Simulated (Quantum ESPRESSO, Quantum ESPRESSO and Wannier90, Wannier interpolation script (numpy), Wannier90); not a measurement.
**TaAs: intrinsic spin Hall effect**

Aim: the intrinsic spin Hall conductivity of TaAs and its change with filling.

Method: PBE, plane waves, spinors with spin–orbit coupling; Wannier interpolation, in Quantum ESPRESSO and Wannier90.

**1. Starting point**

Symmetry: I4_1md, No. 109, tetragonal system. The conventional cell has a = 3.444 Å, b = 3.444 Å, c = 11.736 Å, α = 90.00°, β = 90.00°, γ = 90.00°. Nearest to Ta lie 6 As at 2.61 to 2.62 Å. As has 6 Ta at 2.61 to 2.62 Å nearest. Farther neighbours are not listed.

The cell is taken from the Materials Project. The cell comes from a database of computed structures and need not be a phase that has been made.

**2. Self-consistent run**

A spin Hall current needs spin–orbit coupling here, so the states are spinors from the start. The run fixes the density and the energy scale for the windows of the Wannier step.

scf.in

```
&control
  calculation = 'scf', prefix = 'w', outdir = './tmp', pseudo_dir = './pseudo'
/
&system
  ibrav = 0, nat = 4, ntyp = 2
  ecutwfc = 71
  occupations = 'smearing', smearing = 'fd', degauss = 0.003675
  nbnd = 91
  noncolin = .true., lspinorb = .true.
/
&electrons
  conv_thr = 1e-09, mixing_beta = 0.4, mixing_mode = 'plain', electron_maxstep = 100
/
CELL_PARAMETERS angstrom
 -1.72181336 1.72181336 5.86794154
 1.72181336 -1.72181336 5.86794154
 1.72181336 1.72181336 -5.86794154
ATOMIC_SPECIES
 Ta 1.0 Ta.upf
 As 1.0 As.upf
ATOMIC_POSITIONS crystal
 Ta 0.49996730 0.99996730 0.50000000
 Ta 0.74996730 0.74996730 0.00000000
 As 0.08263212 0.58263212 0.50000000
 As 0.33263212 0.33263212 0.00000000
K_POINTS automatic
 9 9 9 0 0 0
```

Launch:

```console
OMP_NUM_THREADS=1 mpirun -n 8 pw.x -nk 8 -in scf.in > scf.out
```

The log of the run:

```text
[excerpt: banner, timings and solver notes left out]
Program PWSCF v.7.5 starts
     bravais-lattice index     =            0
     lattice parameter (alat)  =      12.0056  a.u.
     unit-cell volume          =     469.5853 (a.u.)^3
     number of atoms/cell      =            4
     number of atomic types    =            2
     number of electrons       =        56.00
     number of Kohn-Sham states=           91
     kinetic-energy cutoff     =      71.0000  Ry
     charge density cutoff     =     284.0000  Ry
     scf convergence threshold =      1.0E-09
     mixing beta               =       0.4000
     number of iterations used =            8  plain     mixing
     Exchange-correlation= PBE
                           (   1   4   3   4   0   0   0)
     Non magnetic calculation with spin-orbit
     celldm(1)=  12.005640  celldm(2)=   0.000000  celldm(3)=   0.000000
     celldm(4)=   0.000000  celldm(5)=   0.000000  celldm(6)=   0.000000
     crystal axes: (cart. coord. in units of alat)
               a(1) = (  -0.271019   0.271019   0.923633 )
               a(2) = (   0.271019  -0.271019   0.923633 )
               a(3) = (   0.271019   0.271019  -0.923633 )
     reciprocal axes: (cart. coord. in units 2 pi/alat)
               b(1) = (  0.000000  1.844890  0.541341 )
               b(2) = (  1.844890  0.000000  0.541341 )
               b(3) = (  1.844890  1.844890  0.000000 )
     PseudoPot. # 1 for Ta read from file:
     ./pseudo/Ta.upf
     Pseudo is Norm-conserving + core correction, Zval = 13.0
     Generated using ONCVPSP code by D. R. Hamann
     PseudoPot. # 2 for As read from file:
     ./pseudo/As.upf
     Pseudo is Norm-conserving + core correction, Zval = 15.0
     Generated using ONCVPSP code by D. R. Hamann
     atomic species   valence    mass     pseudopotential
     Ta               13.00     1.00000     Ta( 1.00)
     As               15.00     1.00000     As( 1.00)
      8 Sym. Ops. (no inversion) found ( 4 have fractional translation)
   Cartesian axes
     site n.     atom                  positions (alat units)
         1        Ta     tau(   1) = (   0.2710189   0.0000000   0.9235724  )
         2        Ta     tau(   2) = (  -0.0000000   0.0000000   1.3853887  )
         3        As     tau(   3) = (   0.2710189   0.0000000   0.1526435  )
         4        As     tau(   4) = (   0.0000000  -0.0000000   0.6144598  )
     number of k points=    75  Fermi-Dirac smearing, width (Ry)=  0.0037
                       cart. coord. in units 2pi/alat
[... cut ...]
   -18.3672 -18.3672 -18.3671 -18.3671 -15.2764 -15.2764 -15.2538 -15.2538
   -15.1745 -15.1745 -15.1610 -15.1610   3.9440   3.9440   4.3452   4.3452
    12.2037  12.2037  12.9096  12.9096  14.2533  14.2533  14.2607  14.2607
    14.3490  14.3490  14.4024  14.4024  16.1690  16.1690  16.1864  16.1864
    18.3405  18.3405  18.4533  18.4533  19.4677  19.4677  19.4843  19.4843
    20.0918  20.0918  20.3881  20.3881  21.8524  21.8524  21.8665  21.8665
    23.1699  23.1699  23.3991  23.3991  24.6414  24.6414  24.9799  24.9799
    27.8041  27.8041  27.8217  27.8217  28.6240  28.6240  29.7708  29.7708
    31.8029  31.8067  31.8180
          k = 0.0000 1.6399 0.0000 (  4758 PWs)   bands (ev):
   -51.0345 -51.0345 -51.0342 -51.0342 -23.9263 -23.9258 -23.9258 -23.9239
   -19.1291 -19.1282 -19.1265 -19.1261 -19.1024 -19.1014 -19.1013 -19.1005
   -18.4044 -18.4037 -18.4019 -18.4009 -18.3912 -18.3901 -18.3886 -18.3886
   -18.3677 -18.3669 -18.3659 -18.3658 -15.2859 -15.2835 -15.2556 -15.2538
   -15.1901 -15.1865 -15.1627 -15.1608   4.2477   4.2628   4.2715   4.3011
    12.4545  12.4613  12.5535  12.5683  13.6332  13.6912  14.0073  14.1060
    14.2801  14.3230  14.8168  14.8251  15.7199  15.7227  16.4391  16.4895
    17.9250  18.0252  18.9101  19.0097  19.0792  19.1224  19.4329  19.5999
    20.0803  20.1985  20.4778  20.4791  21.1313  21.2230  22.3356  22.4436
    23.2206  23.4006  24.3075  24.3096  24.7488  24.7510  25.4370  25.4944
    27.5126  27.5194  27.7064  27.7280  29.2157  29.2232  29.7229  29.7247
    31.2840  31.2986  31.7601
     the Fermi energy is    17.1760 ev
!    total energy              =    -685.24912087 Ry
     estimated scf accuracy    <          3.4E-10 Ry
     smearing contrib. (-TS)   =      -0.00035962 Ry
     internal energy E=F+TS    =    -685.24876125 Ry
     The total energy is F=E-TS. E is the sum of the following terms:
     one-electron contribution =    -214.49553728 Ry
     hartree contribution      =     139.56421002 Ry
     xc contribution           =    -154.66210979 Ry
     ewald contribution        =    -455.65532419 Ry
     convergence has been achieved in   9 iterations
     XML data file, charge density, pseudopotentials, collected wavefunctions
     Called by init_run:
     Called by electrons:
     Called by c_bands:
     Called by *egterg:
     Called by h_psi:
                                        0.00s GPU  (     456 calls)
     General routines
     Parallel routines
=------------------------------------------------------------------------------=
   JOB DONE.
=------------------------------------------------------------------------------=
=------------------------------------------------------------------------------=
   JOB DONE.
=------------------------------------------------------------------------------=
```

Run time: 8.6 min. Hardware: 8 MPI ranks of Arm Neoverse V1, shared host.

This step gave:

- Fermi energy: 17.18 eV

The run, held to time reversal, converged; its Fermi energy lies at 17.18 eV on this program's zero.

**3. Reference path**

A path that lies mostly off the mesh serves as the test of the interpolation.

bands.in

```
&control
  calculation = 'bands', prefix = 'w', outdir = './tmp', pseudo_dir = './pseudo', verbosity = 'low'
/
&system
  ibrav = 0, nat = 4, ntyp = 2
  ecutwfc = 71
  occupations = 'smearing', smearing = 'fd', degauss = 0.003675
  nbnd = 91
  noncolin = .true., lspinorb = .true.
/
&electrons
  conv_thr = 1e-09, mixing_beta = 0.4, mixing_mode = 'plain', electron_maxstep = 100, diago_full_acc = .true.
/
CELL_PARAMETERS angstrom
 -1.72181336 1.72181336 5.86794154
 1.72181336 -1.72181336 5.86794154
 1.72181336 1.72181336 -5.86794154
ATOMIC_SPECIES
 Ta 1.0 Ta.upf
 As 1.0 As.upf
ATOMIC_POSITIONS crystal
 Ta 0.49996730 0.99996730 0.50000000
 Ta 0.74996730 0.74996730 0.00000000
 As 0.08263212 0.58263212 0.50000000
 As 0.33263212 0.33263212 0.00000000
K_POINTS crystal_b
6
 0.00000000 0.00000000 0.00000000 10
 0.00000000 -0.00000000 0.50000000 10
 0.25000000 0.25000000 0.25000000 10
 0.00000000 0.50000000 -0.00000000 10
 0.00000000 0.00000000 0.00000000 10
 0.50000000 0.50000000 -0.50000000 10
```

Launch:

```console
OMP_NUM_THREADS=1 mpirun -n 8 pw.x -nk 8 -in bands.in > bands.out
```

The log of the run:

```text
[excerpt: banner, timings and solver notes left out]
[banner, memory and clock lines left out]
     bravais-lattice index     =            0
     lattice parameter (alat)  =      12.0056  a.u.
     unit-cell volume          =     469.5853 (a.u.)^3
     number of atoms/cell      =            4
     number of atomic types    =            2
     number of electrons       =        56.00
     number of Kohn-Sham states=           91
     kinetic-energy cutoff     =      71.0000  Ry
     charge density cutoff     =     284.0000  Ry
     Exchange-correlation= PBE
[...]
12.5694  12.5694  12.5694  12.5694  14.2483  14.2483  14.2483  14.2483
    14.3551  14.3551  14.3551  14.3551  16.1961  16.1961  16.1961  16.1961
    18.3957  18.3957  18.3957  18.3957  19.4566  19.4566  19.4566  19.4566
    20.2595  20.2595  20.2595  20.2595  21.8766  21.8766  21.8766  21.8766
    23.3277  23.3277  23.3277  23.3277  24.7267  24.7267  24.7267  24.7267
    27.7784  27.7784  27.7784  27.7784  29.2120  29.2120  29.2120  29.2120
    31.9987  31.9987  31.9987
     XML data file, pseudopotentials, collected wavefunctions
                                        0.00s GPU  (     396 calls)
                                        0.00s GPU  (     396 calls)
```

The job ended after 5.3 min (8 MPI ranks).

**4. States on the Wannier mesh**

This interface needs every point of a uniform mesh, without symmetry, and many empty states for the outer window.

nscf.in

```
&control
  calculation = 'nscf', prefix = 'w', outdir = './tmp', pseudo_dir = './pseudo', verbosity = 'low'
/
&system
  ibrav = 0, nat = 4, ntyp = 2
  ecutwfc = 71
  occupations = 'smearing', smearing = 'fd', degauss = 0.003675
  nbnd = 142
  noncolin = .true., lspinorb = .true.
  nosym = .true., noinv = .true.
/
&electrons
  conv_thr = 1e-09, mixing_beta = 0.4, mixing_mode = 'plain', electron_maxstep = 100, diago_full_acc = .true.
/
CELL_PARAMETERS angstrom
 -1.72181336 1.72181336 5.86794154
 1.72181336 -1.72181336 5.86794154
 1.72181336 1.72181336 -5.86794154
ATOMIC_SPECIES
 Ta 1.0 Ta.upf
 As 1.0 As.upf
ATOMIC_POSITIONS crystal
 Ta 0.49996730 0.99996730 0.50000000
 Ta 0.74996730 0.74996730 0.00000000
 As 0.08263212 0.58263212 0.50000000
 As 0.33263212 0.33263212 0.00000000
K_POINTS crystal
216
 0.0000000000 0.0000000000 0.0000000000 0.00462963
 0.0000000000 0.0000000000 0.1666666667 0.00462963
 0.0000000000 0.0000000000 0.3333333333 0.00462963
 ... (the rest of the uniform mesh)
```

Launch:

```console
OMP_NUM_THREADS=1 mpirun -n 8 pw.x -nk 8 -in nscf.in > nscf.out
```

The log of the run:

```text
[excerpt: banner, timings and solver notes left out]
[banner, memory and clock lines left out]
     bravais-lattice index     =            0
     lattice parameter (alat)  =      12.0056  a.u.
     unit-cell volume          =     469.5853 (a.u.)^3
     number of atoms/cell      =            4
     number of atomic types    =            2
     number of electrons       =        56.00
     number of Kohn-Sham states=          142
     kinetic-energy cutoff     =      71.0000  Ry
     charge density cutoff     =     284.0000  Ry
     Exchange-correlation= PBE
[...]
2        Ta     tau(   2) = (  -0.0000000   0.0000000   1.3853887  )
         3        As     tau(   3) = (   0.2710189   0.0000000   0.1526435  )
         4        As     tau(   4) = (   0.0000000  -0.0000000   0.6144598  )
     number of k points=   216  Fermi-Dirac smearing, width (Ry)=  0.0037
     Number of k-points >= 100: set verbosity='high' to print them.
     Dense  grid:    38019 G-vectors     FFT dimensions: (  72,  72,  72)
     The potential is recalculated from file :
     ./tmp/w.save/charge-density
     Starting wfcs are   76 randomized atomic wfcs +   66 random wfcs
     Band Structure Calculation
     Band Structure Calculation
```

The job ended after 37 min (8 MPI ranks).

The run was cut off at its time limit.

**5. What came out**

```yaml
hall_conductivities: none obtained
```

What this shows: No Hall value is taken from this chain: it ended before the sums over the zone.

[Logs and program files are shortened in this print: banners, set-up blocks, solver, clock and traceback lines can be left out without a mark of their own.]

[Logs are printed without paths, hosts, clocks, repeated set-up lines and the standing remarks that a program may print on its own settings, such as how far it seeks lower states.]

[Hosts, paths, dates, database ids (printed as entryN), source tags and the programs' standing remarks are cut or masked in the printed files.]

[Where a cell is said to come from a database of computed structures, the database is the Materials Project.]

[Lattice constants of own cells that a recipe calls measured were typed without a cited source.]
